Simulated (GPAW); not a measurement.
# Energy-loss spectra of PbI2 at finite momentum

What would EELS show for PbI2 at finite q?

Method: DFT, LDA, plane-wave PAW (GPAW data sets), scalar-relativistic, RPA, finite momentum transfer, in GPAW 26.7.0.

## (1) Starting point

The structure is trigonal, space group P-3m1 (No. 164). The conventional cell has a = 4.555 Å, b = 4.555 Å, c = 6.977 Å, α = 90.00°, β = 90.00°, γ = 120.00°. Nearest to Pb lie 6 I at 3.21 Å. Nearest to I lie 3 Pb at 3.21 Å. Farther neighbours and most contacts between anions are not listed.

## (2) Ground state

First the ground state: is it a metal or has it a gap?

This step: DFT, LDA, plane-wave PAW (GPAW data sets), scalar-relativistic, ground state (GPAW 26.7.0).

Contents of gs.py:

```python
from ase import Atoms
from ase.dft.bandgap import bandgap
from gpaw import GPAW, PW, FermiDirac

atoms = Atoms(['Pb', 'I', 'I'],
              cell=[[4.554999999978, 0.000000000000, 0.000000000000],
                    [-2.277499999989, 3.944745714219, 0.000000000000],
                    [0.000000000000, 0.000000000000, 6.977000000000]],
              scaled_positions=[[0.000000000000, 0.000000000000, 0.000000000000],
                                [0.666666666667, 0.333333333333, 0.735000000000],
                                [0.333333333333, 0.666666666667, 0.265000000000]],
              pbc=[True, True, True])
atoms.calc = GPAW(mode=PW(500), xc='LDA', kpts={'size': (6, 6, 4), 'gamma': True},
                  occupations=FermiDirac(0.05), maxiter=150, txt='gs.txt')
print('energy (eV)', atoms.get_potential_energy())
print('Fermi level (eV)', atoms.calc.get_fermi_level())
print('valence electrons', atoms.calc.get_number_of_electrons())
print('gap (eV)', bandgap(atoms.calc, output=None)[0])
print('direct gap (eV)', bandgap(atoms.calc, direct=True, output=None)[0])
atoms.calc.write('gs.gpw')
```

Run with:

```
> OMP_NUM_THREADS=1 python gs.py
```

Numbers of over 12 decimals in the logs are rounded to 6 here.

The log of the run:

```text
__  _  _
 | _ |_)|_||  |
 |__||  | ||/\| - 26.7.0

Versions:
  Python: 3.12.14
  ASE:    3.29.0
  Numpy:  2.5.5
  Scipy:  1.18.1
  Libxc:  7.0.0

Input parameters:
  mode=PW(ecut=500.0),
  kpts=MonkhorstPack(size=(6, 6, 4), gamma=True),
  maxiter=150,
  occupations=Occupations(name='fermi-dirac', width=0.05, fixmagmom=False),
  xc=XC(name='LDA')

Diagonalizing LCAO Hamiltonian
Converting LCAO to pw mode

             I
[...]
|          6 |        -9.146 |     2.000 |
|          7 |        -4.562 |     2.000 |
[...]
|         15 |         5.644 |     0.000 |
|         16 |         5.644 |     0.000 |

Gap: 2.019 eV
Transition (v -> c):
  (s=0, k=2, n=13, [0.00, 0.00, 0.50]) -> (s=0, k=2, n=14, [0.00, 0.00, 0.50])
No difference between direct/indirect transitions

--- standard output ---
energy (eV) -10.256303
Fermi level (eV) 3.480789
valence electrons 28.0
gap (eV) 2.018675
direct gap (eV) 2.018675
[key lines of the parts left out:]
Converged in 8 steps
Free energy:     -10.256303
dipole moment: (-9.675155, -16.757860, -29.639322)  # |e|*Ang
```

The job ended after 14 s (1 thread of Arm Neoverse V2, shared host; peak memory 0.18 GiB).

Numbers from this step:

```
energy                 : -10.26 eV
Fermi energy           : 3.481 eV
gap on the k-mesh      : 2.019 eV
direct gap on the mesh : 2.019 eV
electrons              : 28
```

There is a gap, 2.02 eV on this mesh (points off the mesh can give less).

## (3) Bands for the response

The response needs many more empty bands than the density does.

This step: DFT, LDA, plane-wave PAW (GPAW data sets), scalar-relativistic, bands at fixed density (GPAW 26.7.0).

Contents of nscf.py:

```python
from ase.dft.bandgap import bandgap
from gpaw import GPAW, FermiDirac

calc = GPAW('gs.gpw').fixed_density(kpts={'size': (12, 12, 6), 'gamma': True}, nbands=78, convergence={'bands': 72},
                                    occupations=FermiDirac(0.001), txt='nscf.txt')
print('gap (eV)', bandgap(calc, output=None)[0])
print('direct gap (eV)', bandgap(calc, direct=True, output=None)[0])
print('top band over the Fermi level (eV)', min(calc.get_eigenvalues(kpt=k)[71] for k in range(len(calc.get_ibz_k_points()))) - calc.get_fermi_level())
calc.write('full.gpw', mode='all')
```

Run with:

```
> OMP_NUM_THREADS=1 python nscf.py
```

The log of the run:

```text
Diagonalizing LCAO Hamiltonian
Converting LCAO to pw mode
convergence criteria:
- Maximum integral of absolute [eigenst]ate change: 4e-08 eV^2 / valence electron
maximum number of iterations: 150

SCF iterations
|iter     |      energy | eigst |  dens |
|iter:   1||             | +3.85 |       |
|iter:   2||             | +2.60 |       |
|iter:   3||             | +1.70 |       |
[...]
|iter:  20||             | -6.81 |       |
|iter:  21||             | -7.15 |       |
|iter:  22||             | -7.44c|       |
SCF steps: 22
  __  _  _
 | _ |_)|_||  |
 |__||  | ||/\| - 26.7.0

Versions:
  Python: 3.12.14
  ASE:    3.29.0
  Numpy:  2.5.5
  Scipy:  1.18.1
  Libxc:  7.0.0

Input parameters:
  mode=PW(ecut=500.0),
  convergence={'bands': 72},
  gpts=array([24, 24, 36]),
  kpts=MonkhorstPack(size=(12, 12, 6), gamma=True),
  maxiter=150,
  nbands=78,
  occupations=Occupations(name='fermi-dirac', width=0.001, fixmagmom=False),
  parallel={},
  xc=XC(name='LDA')

--- standard output ---
gap (eV) 2.018675
direct gap (eV) 2.018675
top band over the Fermi level (eV) 29.295273
```

Wall time 12 min (1 thread); peak memory 0.63 GiB.

## (4) Loss at finite momentum

At finite momentum transfer the loss function −Im 1/ε shows plasmons and single-particle transitions.

This step: DFT, LDA, plane-wave PAW (GPAW data sets), scalar-relativistic, RPA, finite momentum transfer (GPAW 26.7.0).

Contents of eels.py:

```python
import numpy as np
from gpaw.response.df import DielectricFunction

df = DielectricFunction('full.gpw', frequencies={'type': 'nonlinear', 'domega0': 0.03, 'omega2': 8},
                        ecut=80,
                        eta=0.1,
                        nbands=72,
                        txt='df.txt')
for i, q_c in enumerate([[0.0000000000, 0.0000000000, 0.1666666667], [0.0000000000, 0.0000000000, 0.3333333333], [0.0000000000, 0.0000000000, 0.5000000000]]):
    df.get_eels_spectrum(xc='RPA', q_c=np.array(q_c), filename=f'eels_{i}.csv')
```

Run with:

```
> OMP_NUM_THREADS=1 python eels.py
```

The log of the run:

```text
Using integrator: PointIntegrator
NonLinearFrequencyDescriptor(from 0.000 to 49.462 eV, 464 points)
Nonperiodic BCs:  [False False False]
Using integrator: PointIntegrator
NonLinearFrequencyDescriptor(from 0.000 to 49.462 eV, 464 points)
Nonperiodic BCs:  [False False False]

Calculating chi0 body with:
    Ground state adapter containing:
    Number of spins: 1
    Number of kpoints: 864
    Number of irreducible kpoints: 100
    Number of completely occupied states: 14
    Number of partially occupied states: 14

    Linear response parametrization:
    q_c: [0.0, 0.0, 0.1666666667]
    Number of frequency points: 464
    Planewave cutoff: 80.0
    Number of bands: 72
    Number of planewaves: 202
    Broadening (eta): 0.1

Integrating chi0 body.

Symmetries of q_c:
    Direct symmetries (Uq -> q): 6
    Indirect symmetries (TUq -> q): 0
In total 6 allowed symmetries.

186 groups of equivalent kpoints. 78.472222% reduction.

Integral kind: spectral function
```

Run time: 2.6 min. Hardware: 1 thread; peak memory 1.2 GiB.

Read-outs, printed or worked out from the files:

| Quantity | Value |
| --- | --- |
| centre of weight of the strongest loss peak in the window | 14.63 eV |

The loss function −Im 1/ε(q,E) has structure finer than the step of the table below, so its rows give means over 1 eV, whole bins alone (the curve runs from 0 to 29.1 eV). Peaks (eV: height): q = 0.15 Å⁻¹ 14.3: 1.98, 21.0: 1.53; q = 0.30 Å⁻¹ 14.3: 1.67, 21.0: 1.57; q = 0.45 Å⁻¹ 14.9: 1.41, 21.0: 1.59.

The momentum lies along (0.00, 0.00, 1.00); shown as far as the bands summed reach, 29 eV. The loss function −Im 1/ε(q,E) by energy loss; means over each step:

```csv
energy loss (eV),q = 0.15 Å⁻¹,q = 0.30 Å⁻¹,q = 0.45 Å⁻¹
1,0.00141,0.00131,0.00119
2,0.00595,0.00518,0.00396
3,0.0278,0.0251,0.0214
4,0.0787,0.0698,0.0637
5,0.147,0.135,0.112
6,0.143,0.124,0.104
7,0.276,0.236,0.212
8,0.310,0.348,0.360
9,0.382,0.408,0.420
10,0.475,0.457,0.438
11,0.607,0.583,0.534
12,0.686,0.637,0.575
13,0.952,0.910,0.842
14,1.77,1.55,1.26
15,1.63,1.51,1.32
16,1.13,1.13,1.11
17,1.04,1.07,1.06
18,0.766,0.802,0.883
19,0.833,0.872,0.905
20,0.807,0.832,0.878
21,1.20,1.24,1.30
22,0.766,0.809,0.882
23,0.667,0.679,0.710
24,0.610,0.621,0.636
25,0.458,0.467,0.484
26,0.381,0.388,0.395
27,0.360,0.372,0.382
28,0.329,0.325,0.324
```

## (5) Loss with ALDA

The adiabatic LDA kernel adds short-range exchange and correlation to the response; in crystals it binds no excitons.

This step: DFT, LDA, plane-wave PAW (GPAW data sets), scalar-relativistic, linear-response TDDFT with the ALDA kernel, finite momentum transfer (GPAW 26.7.0).

Contents of eels.py:

```python
import numpy as np
from gpaw.response.df import DielectricFunction

df = DielectricFunction('full.gpw', frequencies={'type': 'nonlinear', 'domega0': 0.03, 'omega2': 8},
                        ecut=80,
                        eta=0.1,
                        nbands=72,
                        txt='df.txt')
for i, q_c in enumerate([[0.0000000000, 0.0000000000, 0.3333333333], [0.0000000000, 0.0000000000, 0.5000000000]]):
    df.get_eels_spectrum(xc='ALDA', q_c=np.array(q_c), filename=f'eels_{i}.csv')
```

Run with:

```
> OMP_NUM_THREADS=1 python eels.py
```

The log of the run:

```text
Using integrator: PointIntegrator
NonLinearFrequencyDescriptor(from 0.000 to 49.462 eV, 464 points)
Nonperiodic BCs:  [False False False]
Using integrator: PointIntegrator
NonLinearFrequencyDescriptor(from 0.000 to 49.462 eV, 464 points)
Nonperiodic BCs:  [False False False]

Calculating chi0 body with:
    Ground state adapter containing:
    Number of spins: 1
    Number of kpoints: 864
    Number of irreducible kpoints: 100
    Number of completely occupied states: 14
    Number of partially occupied states: 14

    Linear response parametrization:
    q_c: [0.0, 0.0, 0.3333333333]
    Number of frequency points: 464
    Planewave cutoff: 80.0
    Number of bands: 72
    Number of planewaves: 208
    Broadening (eta): 0.1

Integrating chi0 body.

Symmetries of q_c:
    Direct symmetries (Uq -> q): 6
    Indirect symmetries (TUq -> q): 0
In total 6 allowed symmetries.

186 groups of equivalent kpoints. 78.472222% reduction.

Integral kind: spectral function
```

The job ended after 2 min (1 thread; peak memory 2.8 GiB).

The loss function −Im 1/ε(q,E) has structure finer than the step of the table below, so its rows give means over 1 eV, whole bins alone (the curve runs from 0 to 29.1 eV). Peaks (eV: height): q = 0.30 Å⁻¹ 14.3: 1.77, 20.8: 1.78; q = 0.45 Å⁻¹ 14.6: 1.49, 20.8: 1.77.

The momentum lies along (0.00, 0.00, 1.00); shown as far as the bands summed reach, 29 eV. Loss function −Im 1/ε(q,E) against energy loss; means over each step:

```csv
energy loss (eV),q = 0.30 Å⁻¹,q = 0.45 Å⁻¹
1,0.00132,0.00122
2,0.00514,0.00404
3,0.0246,0.0218
4,0.0677,0.0634
5,0.128,0.108
6,0.125,0.109
7,0.261,0.243
8,0.332,0.362
9,0.392,0.415
10,0.439,0.430
11,0.564,0.530
12,0.610,0.574
13,0.957,0.909
14,1.64,1.35
15,1.59,1.38
16,1.22,1.19
17,1.20,1.17
18,0.918,1.01
19,0.950,0.980
20,0.941,0.997
21,1.38,1.44
22,0.820,0.876
23,0.681,0.698
24,0.555,0.574
25,0.409,0.425
26,0.352,0.362
27,0.350,0.355
28,0.300,0.299
```

## (6) Outcome

* centre of weight of the strongest loss peak in the window (loss at finite momentum, q = 0.15 per Å): 14.6 eV

**Reading.** At q = 0.15 Å⁻¹ the loss function has distinct maxima near 14.3 eV, 16.2 eV, 19.1 eV and 21.0 eV. Heights and fine structure depend on the k-mesh and the broadening typed. Spin-orbit coupling is left out although heavy atoms are present. The window ends at 29 eV, and stronger loss can lie above it. Excitons are missing, and the LDA gap sets the onset of loss too low as a rule.

[Machine, clock and banner lines and Python warnings are left out of the logs.]

[Logs are printed without paths, hosts, clocks, repeated set-up lines and the standing remarks that a program may print on its own settings, such as how far it seeks lower states.]

[Hosts, paths, dates, database ids (printed as entryN), source tags and the programs' standing remarks are cut or masked in the printed files.]
